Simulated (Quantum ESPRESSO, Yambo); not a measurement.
Two runs on BeTe (F-43m).

The database entry behind the starting cell differs from later determinations by our own check (an axis about 1.5 % short against later determinations), so it need not match the best structure at ambient conditions.

It takes space group F-43m (No. 216, cubic). The conventional cell has a = 5.540 Å, b = 5.540 Å, c = 5.540 Å, α = 90.00°, β = 90.00°, γ = 90.00°. Nearest to Be lie 4 Te at 2.40 Å. Nearest to Te lie 4 Be at 2.40 Å. Farther neighbours and most contacts between anions are not listed.

```xyz
2
Lattice="0.0000 2.7700 2.7700 2.7700 0.0000 2.7700 2.7700 2.7700 0.0000" Properties=species:S:1:pos:R:3 pbc="T T T"
Be    0.0000    0.0000    0.0000
Te    1.3850    1.3850    1.3850
```

The cell and positions come from the Crystallography Open Database and are kept as given unless a step says otherwise. Spin-orbit coupling is left out unless a run names it.

The first (Yambo, G0W0 on PBE, norm-conserving files, 4×4×4 mesh, 218 bands, screening to 231.3 eV, Godby-Needs plasmon pole) moved the gap on the mesh from 1.86 eV to 2.72 eV.

What gap does the second give (Yambo, one-shot COHSEX on PBE, norm-conserving files, 4×4×4 mesh, 218 bands, screening to 231.3 eV, static)?

3.48 eV, that is +0.76 eV from the first. The static limit lacks the factor Z and usually overshoots.

In the one-shot COHSEX run levels were corrected at 2 k points alone, so a gap called «on the mesh» is the least over those, and an edge elsewhere would be missed.

The 4×4×4 mesh is coarse for this cell, which bears on the long-range parts of exchange and screening.

Wall times in the study that this comes from, which may hold more runs than are used here (PBE, BeTe, 2 atoms, cutoff 88 Ry), all on 4 MPI ranks of Arm Neoverse V1, shared host:

| program | run | k-mesh | bands | wall time |
| --- | --- | --- | --- | --- |
| Quantum ESPRESSO's pw.x | SCF | 6×6×6 | – | 6.5 s |
| Quantum ESPRESSO's pw.x | states at fixed density | 4×4×4 | 515 | 83 s |

Each time is that of one step. Some steps read the files of earlier runs, which need not all be listed here.

[Paths, hosts, dates, memory and timing lines, banners, echoed tables and standing remarks are left out of the program output.]

[Logs are printed without paths, hosts, clocks, repeated set-up lines and the standing remarks that a program may print on its own settings, such as how far it seeks lower states.]

[Runs of the session that timed out or met a known fault of the program may be left out.]

[Hosts, paths, dates, database ids (printed as entryN), source tags and the programs' standing remarks are cut or masked in the printed files.]

[This study's Quantum ESPRESSO runs used version 7.5.]
